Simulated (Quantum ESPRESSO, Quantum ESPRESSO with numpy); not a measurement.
```
Carriers in CaS (Oldhamite)
1.0
     0.00000    2.84300    2.84300
     2.84300    0.00000    2.84300
     2.84300    2.84300    0.00000
Ca S
1 1
Direct
  0.00000 0.00000 0.00000
  0.50000 0.50000 0.50000
# method: DFT PBE, scalar-relativistic, plane waves, GBRV ultrasoft pseudopotentials
# program: Quantum ESPRESSO 7.5 and Quantum ESPRESSO with numpy post-processing
# settings of one run: cutoff 40 Ry, 8×8×8 k-mesh, fixed occupations, 16 bands
# cost: 5 runs, 25 s in all on 4 MPI ranks of Arm Neoverse V2, shared host (the runs of this entry)
# notes: The database entry behind the starting cell differs from later determinations by our own check (0.1 to 0.3 % short, probably kX units). Semilocal functionals usually give gaps that are too small, and light masses that are too light along with them. Without spin–orbit coupling the valence top is threefold; the coupling would split off one band and change the heavy-hole masses.
# gap: 2.355 eV, indirect
# valence-band maximum: Γ
# conduction-band minimum: X
# electron masses (mₑ): 0.311, 0.311, 1.42
# electron valleys: 3
# hole masses along [100], from the top branch down (mₑ): 1.21, 1.21, 0.227
# hole masses along [111], from the top branch down (mₑ): 0.853, 0.853, 0.269
# Seebeck coefficient at 300 K, n-type 1e19 cm⁻³ (x, y, z): -308, -308, -308 µV/K
# Seebeck coefficient at 300 K, p-type 1e19 cm⁻³ (x, y, z): 367, 367, 367 µV/K
```

[Launcher and loader lines and one remark on files are left out of these logs.]

[Logs are printed without paths, hosts, clocks, repeated set-up lines and the standing remarks that a program may print on its own settings, such as how far it seeks lower states.]

[Hosts, paths, dates, database ids (printed as entryN), source tags and the programs' standing remarks are cut or masked in the printed files.]
